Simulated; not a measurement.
# Ba_Al (+1) in a 72-atom cell of AlN (P6_3mc), part 2 of 2

Aim: the structure, spin and electronic states of Ba_Al in AlN (P6_3mc) with charge +1. The model is a cell of 72 host atoms with 1 Al taken out and 1 Ba put in.

Plane-wave PAW DFT, r2SCAN; relaxation and single points of a defect supercell at fixed charge in a uniform background.

So far: Set-up; Relaxing the atoms, r2SCAN.

### 2. Relaxing the atoms, r2SCAN (continued)

Level of this step: plane-wave PAW DFT, r2SCAN; relaxation of all atoms of a defect supercell at fixed charge in a uniform background; PAW set soft_1.

The steps of the relaxation:

```tsv
step	energy less that of the first step (eV)	largest force component (eV/Å)
1	0.0000	11.4676
2	-6.8989	5.2923
3	-9.7839	2.5405
4	-10.6645	0.9486
5	-10.7026	0.7493
6	-10.7982	0.2799
7	-10.7199	0.6175
8	-10.8103	0.0883
9	-10.7974	0.3134
10	-10.8144	0.0510
11	-10.8188	0.1081
12	-10.8293	0.3047
13	-10.8369	0.5675
14	-10.8854	0.5635
15	-10.9369	0.4417
16	-10.9682	0.2250
17	-10.9838	0.1186
18	-10.9883	0.0553
19	-10.9888	0.0201
20	-10.9889	0.0067
```

Relaxation steps 7, 9 were tried and not accepted.

The atoms that moved most (Å, from the sites as typed, ahead of the random displacement, the mean shift of all atoms taken out):

```tsv
atom	dx	dy	dz	length
N35	0.532	-0.306	-0.230	0.655
N40	-0.053	0.030	0.397	0.401
Ba34	0.278	-0.168	-0.060	0.330
N11	-0.270	-0.111	-0.094	0.307
N43	-0.037	0.282	-0.094	0.299
Al33	0.105	-0.060	-0.191	0.226
Al26	0.074	-0.132	0.012	0.152
Al58	0.151	0.004	0.011	0.152
```

The largest force component ends at 0.0067 eV/Å, within the tolerance of 0.02 eV/Å. The energy fell by 10.99 eV, counted from the randomly displaced start.

Neighbours of Ba34 at the end:

```tsv
atom	distance (Å)
N35	2.216
N11	2.348
N43	2.349
N40	2.388
N36	2.964
Al26	2.979
Al58	2.985
Al37	3.062
Al33	3.065
```

### 3. Levels and charges at this geometry

Defect states can disperse in a cell of this size, so the energy is taken again at a 2×2×2 shifted mesh, on the relaxed structure. This run also reports how far each state near the gap is spread.

The sampling is now a 2×2×2 shifted mesh.

qp1.point/input.yaml reads:

```yaml
crystal:
  checkpoint: "../qp1.relax.run"
  host: checkpoint
total_charge: 1
basis:
  ecutwfc: 500
  xc_grid: 2
hamiltonian:
  xc: r2scan
  pseudopotentials: { kind: paw, paw: { folder: soft_1 } }
kpoints:
  mp_grid: { grid: [2, 2, 2], shift: [0.5, 0.5, 0.5] }
scf:
  occupations: { method: fermi_dirac, width: 0.01 }
  max_iter: 100
output:
  forces: true
  eigenvalues: true
  charged_corrections:
    epsilon: [4.49, 4.49, 4.72]
    static_epsilon: [8.15, 8.15, 9.65]
    defect_position: [0.444444, 0.555556, 0.499602]
  eigenstates: { localisation: true }
  populations: true
  band_densities: [{ bands: [v1, v1] }, { bands: [c1, c1] }]
  write_density: true
  write_potential: true
  volumetric_format: npy
checkpoint:
  read: "../qp1.relax.run"
  write: "../qp1.point.run"
  compress: false
  write_wavefunctions: false
  write_every: 100000
```

Command:

```sh
$ dft run input.yaml --threads 4 --pin off --max-ram 7536MiB --backend cpu --events-out ev --progress --plain --runs-dir out
```

Numbers of over 12 decimals in the logs are rounded to 6 here.

The log of the run:

```text
[...]
crystal.checkpoint: the structure is that of <dir>, a `relax` run, at its step 20: its result, under r2scan at a charge of 1 e; 72 atoms read, 0 with a starting moment; crystal.structure_sha256 for this input is
[...]
Crystal: 72 atoms, lattice volume = 748.907 Å³
Basis set: ecut = 500 eV, 18913 PW (Γ), exchange–correlation on 144×144×150 points (8 copies of the dense FFT grid, shifted against one another)
Bands: 219, of which v1, the nominal top of the filled ones, is band 147 counted from 1 (146 counted from 0)
Symmetry: 1 space group operations
[...]
k-points: 4 of 8 (time reversal used)
[...]
Stability of the state it starts from, as read at its close in the unpolarized treatment: not read negative (Ritz values of 1 − χ₀K, real part plus size of imaginary part, from 1.2 to 3.6, by its mixing steps under no symmetry)
[...]
SCF iter   9: F=-38849.520972 eV  HF=-38849.520972 eV  |F-HF|=3.35e-9  |Δ(HF+E_count)|=   9.15e-8  Δρ=2.82e-6  dr2=3.91e-8  dr2_τ=3.69e-9  ethr=3.40e-11  ⟨swp⟩=12.2  Hψ=5721  notcnv=0
SCF 1 converged in 9 iterations: F = -38849.520972 eV  dr2 = 3.91e-8
[...]
SCF converged after 9 iterations
Free energy (F): -38849.520972 eV
[...]
Internal energy: -38849.520972 eV  (E = F + TS)
E sigma→0 (E₀):  -38849.520972 eV
Fermi energy:    7.916118 eV
[...]
--- Forces (eV/Å), atoms counted from 1 ---
  atom   1  Al     0.01494981    -0.02187456    -0.01453808
  atom   2  Al    -0.11622572     0.01509269    -0.08358886
  [... 7 atoms left out ...]
  atom  10  Al     0.01534391     0.00150773    -0.05118592
  atom  11  N      0.10245456     0.07658293    -0.07433932
  [... 22 atoms left out ...]
  atom  34  Ba    -0.10774465     0.05772033     0.22227005
  atom  35  N      0.11767770    -0.06054282    -0.07937432
  atom  36  N     -0.02232090     0.02095717    -0.00206866
  [... 3 atoms left out ...]
  atom  40  N     -0.04970412     0.02542687     0.09159060
  atom  41  Al     0.03655235    -0.01233621     0.03785329
  atom  42  Al    -0.00678281    -0.03795725    -0.03444882
  atom  43  N     -0.01842150    -0.10247870    -0.07020315
  [... 22 atoms left out ...]
  atom  66  Al    -0.06543251     0.09781612    -0.07564387
  [... 6 atoms left out ...]
  max |Σ_I F_I| component: 3.16e-2 eV/Å
[...]
F Makov-Payne    = n/a  (the rows are of the electrons' constant alone; dft place-levels tells what screens the charge)
[...]
--- Band table (eV) ---
[...]
[... further k-points left out ...]
--- Löwdin populations: 72 sites ---
  site symbol       q [e]
     0     Al      1.8514
     1     Al      1.9054
  [... 7 atoms left out ...]
     9     Al      1.8826
    10      N      6.0922
  [... 22 atoms left out ...]
    33     Ba      7.6865
    34      N      5.9513
    35      N      6.0454
  [... 3 atoms left out ...]
    39      N      6.0857
    40     Al      1.8951
    41     Al      1.8824
    42      N      6.0972
  [... 22 atoms left out ...]
    65     Al      1.9046
  [... 6 atoms left out ...]
  spilling = 0.009249 (of n_electrons = 294.000000)
--- Band densities, each state counted as filled ---
  window                                       electrons  max residual (eV)  cut levels
  bands: [v1, v1]                               2.000000             2.3e-9           0
  bands: [c1, c1]                               2.000000             3.6e-4           0
```

The job ended after 91 s (4 threads of Arm Neoverse V1, shared host; peak memory 4 GiB; 5.6 min of CPU time).

Under r2SCAN at a 2×2×2 shifted mesh the largest force component on this structure is 0.22 eV/Å, so it isn't at rest in these settings.

From eigenstates.tsv, first k-point; energies on the run's zero. The participation number counts the atoms that a state is spread over, of 72; bands count from 0.

```tsv
spin	band	energy (eV)	occupation	participation	largest share on	share
both	141	6.859	2.00	40.9	N55	0.04
both	142	6.910	2.00	43.3	N4	0.05
both	143	7.010	2.00	42.0	N23	0.05
both	144	7.221	2.00	10.9	N35	0.22
both	145	7.549	2.00	9.8	N40	0.21
both	146	7.695	2.00	9.6	N43	0.19
both	147	8.260	0.00	8.4	N35	0.23
both	148	13.020	0.00	19.9	Ba34	0.18
both	149	13.109	0.00	41.9	Ba34	0.09
both	150	13.265	0.00	52.3	Ba34	0.06
both	151	13.341	0.00	57.8	Ba34	0.04
```

Under r2SCAN at the first k-point of a 2×2×2 shifted mesh, the highest filled state is spread over 10 of 72 atoms, and the lowest empty one, 0.56 eV above it, is spread over 8 of 72 atoms.

Löwdin populations of the atoms near the centre, and their excess over far atoms of the same element, which can also hold differences between inequivalent host sites (the log counts sites from 0):

```tsv
atom	distance from the centre (Å)	electrons	excess
Ba34	0.33	7.686	-
N43	2.18	6.097	0.033
N11	2.19	6.092	0.028
N40	2.30	6.086	0.022
N35	2.54	5.951	-0.113
N36	3.01	6.045	-0.019
Al42	3.13	1.882	0.032
Al10	3.14	1.883	0.032
```

Smooth density of the highest filled band in the ac plane at fractional y = 0.556, through the centre, with atoms of Al and N and Ba within 0.45 Å of it.

Values in Å⁻³, 13 rows by 16 columns, each cell a mean:
```
0.00 0.00 0.00 0.00 0.00 0.00 0.00 0.00 0.00 0.00 0.00 0.00 0.00 0.00 0.00 0.00
0.00 0.00 0.00 0.00 0.00 0.00 0.00 0.01 0.00 0.00 0.00 0.00 0.00 0.00 0.00 0.00
0.00 0.00 0.00 0.00 0.00 0.01 0.06 0.08 0.01 0.00 0.00 0.00 0.00 0.00 0.00 0.00
0.00 0.00 0.00 0.00 0.00 0.00 0.06 0.13 0.01 0.00 0.00 0.00 0.00 0.00 0.00 0.00
0.00 0.00 0.00 0.00 0.00 0.00 0.04 0.06 0.01 0.00 0.00 0.00 0.00 0.00 0.00 0.00
0.00 0.00 0.00 0.00 0.00 0.00 0.00 0.01 0.02 0.02 0.00 0.00 0.00 0.00 0.00 0.00
0.00 0.00 0.00 0.00 0.02 0.01 0.01 0.02 0.03 0.03 0.01 0.00 0.00 0.00 0.00 0.00
0.00 0.00 0.00 0.00 0.02 0.02 0.01 0.05 0.03 0.01 0.00 0.00 0.00 0.00 0.00 0.00
0.00 0.00 0.00 0.00 0.00 0.00 0.00 0.01 0.00 0.00 0.00 0.00 0.00 0.00 0.00 0.00
0.00 0.00 0.00 0.00 0.00 0.00 0.00 0.00 0.00 0.00 0.00 0.00 0.00 0.00 0.00 0.00
0.00 0.01 0.01 0.00 0.00 0.00 0.00 0.00 0.00 0.00 0.00 0.00 0.01 0.00 0.00 0.00
0.00 0.00 0.00 0.00 0.00 0.00 0.00 0.00 0.00 0.00 0.00 0.00 0.00 0.00 0.00 0.00
0.00 0.00 0.00 0.00 0.00 0.00 0.00 0.00 0.00 0.00 0.00 0.00 0.00 0.00 0.00 0.00
```
Columns run along a (9.3 Å), rows up along c (10.0 Å). Atoms in or near the plane, at fractional coordinates: Al at (0.11, 0.50), N at (0.11, 0.19), Al at (0.11, 0.00), N at (0.11, 0.69), Ba at (0.46, 0.49), N at (0.45, 0.20), Al at (0.44, 0.00), N at (0.44, 0.73), Al at (0.79, 0.50), N at (0.79, 0.19), Al at (0.78, 0.00), N at (0.77, 0.69).

Smooth density of the lowest empty band in the ac plane at fractional y = 0.556, through the centre, with atoms of Al and N and Ba within 0.45 Å of it.

Ten steps, logarithmic in the rise over the least value, from '0' (0.00 Å⁻³) to '9' (0.22 Å⁻³), each cell a mean:
```
00000000000000000000000000
00000000000000010000000000
00000000001221000000000000
00000000024554200000000000
00000000036886410000000000
00000000016996310000000000
01111000247973100001010000
01232000258985210001110000
00121000124554321000000000
00000000035532331000000000
00000000268863431000000000
21001221379864531110001100
32001233257745521220002201
22100234213345413320002211
11000023211244213210001100
00000001110111012100000000
00000000000000011000000000
00010000012320000001110000
00121000014520000012310000
00121000012342100002210000
00110000000232100001210000
00000000000111000000000000
00000000000000000000000000
00000000000000000000000000
```
Columns run along a (9.3 Å), rows up along c (10.0 Å). Atoms in or near the plane, at fractional coordinates: Al at (0.11, 0.50), N at (0.11, 0.19), Al at (0.11, 0.00), N at (0.11, 0.69), Ba at (0.46, 0.49), N at (0.45, 0.20), Al at (0.44, 0.00), N at (0.44, 0.73), Al at (0.79, 0.50), N at (0.79, 0.19), Al at (0.78, 0.00), N at (0.77, 0.69).

Valence density in the ac plane at fractional y = 0.556, through the centre, with atoms of Al and N and Ba within 0.45 Å of it. It is the smooth field of the valence electrons, not physical close to the nuclei.

Ten even steps from '0' (0.1 e/Å³) to '9' (3.4 e/Å³), each cell a mean:
```
00000011100000011100000111
00000011100000011000000111
00000000000000000000000000
00000000000000000000000000
00000000012321000000000000
01332000026873100012321000
14885100027984100137862000
15996100013542000138972000
02553100001110000014641000
00111000000121100001110000
00000000002333210000000000
00000000013212310000000000
00000000013322310000000111
00000000002333210000000111
00000000000111000000000000
00000000000000000000000000
00000000000000000000000000
01231000012432000011221000
14885100015984100025873100
15996100015984100027993100
02563100002442000014652000
01111000000110000001210000
00000000000000000000000000
00000000000000000000000000
```
Columns run along a (9.3 Å), rows up along c (10.0 Å). Atoms in or near the plane, at fractional coordinates: Al at (0.11, 0.50), N at (0.11, 0.19), Al at (0.11, 0.00), N at (0.11, 0.69), Ba at (0.46, 0.49), N at (0.45, 0.20), Al at (0.44, 0.00), N at (0.44, 0.73), Al at (0.79, 0.50), N at (0.79, 0.19), Al at (0.78, 0.00), N at (0.77, 0.69).

From the caveats of place-levels on the r2SCAN run of this state at a 2×2×2 shifted mesh, each cut to its opening words:

- charge +1: it parts from the run at its places by a charge that spreads by about 1.5 Å along one vector (1.4 Å or more is wide), by its potential at epsilon [4.49, 4.49, [...]
- charge +1: its alignment with the host at atomic sites is doubtful: the mean over the far sites moves by -0.0606 eV from their farther parts to their nearer, more than [...]
- charge +1: its displacements don't fall off away from the defect: farther atoms stand 0.028 Å off the host's places

### 4. What came out

| Quantity | Value |
| --- | --- |
| charge | +1 |
| total moment | none, the run has no spin polarisation |
| energy over the lowest state of this charge, uncorrected | 0.32 eV |
| energy gained in the first finished relaxation of this state as set up | 10.99 eV, from the randomly displaced start |
| largest displacement from the ideal sites | 0.66 Å |
| neighbours of Ba34 | N 2.22, N 2.35, N 2.35, N 2.39, N 2.96, Al 2.98, Al 2.98 Å |
| correction by place-levels, image charge and alignment (r2SCAN) | 0.61 eV |
| move of Ba34 off its site | 0.33 Å |
| highest filled state at the first k-point | spread over 10 of 72 atoms |
| lowest empty state at the first k-point | 0.56 eV above it, spread over 8 of 72 atoms |

At charge +1 the cell relaxes by 10.99 eV from its start (a figure that depends in part on that start) in its first finished relaxation; after the last one (r2SCAN) atoms stand up to 0.66 Å from the ideal sites; at the first k-point the highest filled state is spread over 10 of 72 atoms and the lowest empty one lies 0.56 eV above it. place-levels (r2SCAN) holds charge +1 at 2 μB (lowest) and 0 μB (0.30 eV over the lowest), and puts (+1/0) at 0.69 eV above the valence top, with a gap of 4.88 eV. Another run of this charge, with another spin or start, lies 0.32 eV lower under r2SCAN at a 2×2×2 shifted mesh, so this is not the ground state. The energy fell by 10.989 eV from the randomly displaced start; against the sites as typed, N35 ends farthest off, by 0.66 Å, once the mean shift is taken out. Limits: r2SCAN makes the gap too small and tends to spread out bound carriers; spin–orbit coupling, which can matter with heavy atoms, is left out; force components of up to 0.22 eV/Å remain in a run at the final settings.

[Logs are printed without paths, hosts, clocks, repeated set-up lines and the standing remarks that a program may print on its own settings, such as how far it seeks lower states.]

[Hosts, paths, dates, database ids (printed as entryN), source tags and the programs' standing remarks are cut or masked in the printed files.]

[A defect's name tells the site on which it was built; relaxed atoms can leave that site.]

[For some hosts the program warned that the k-mesh of the response run may be too coarse for force constants and the static dielectric constant; such warnings are not shown here.]
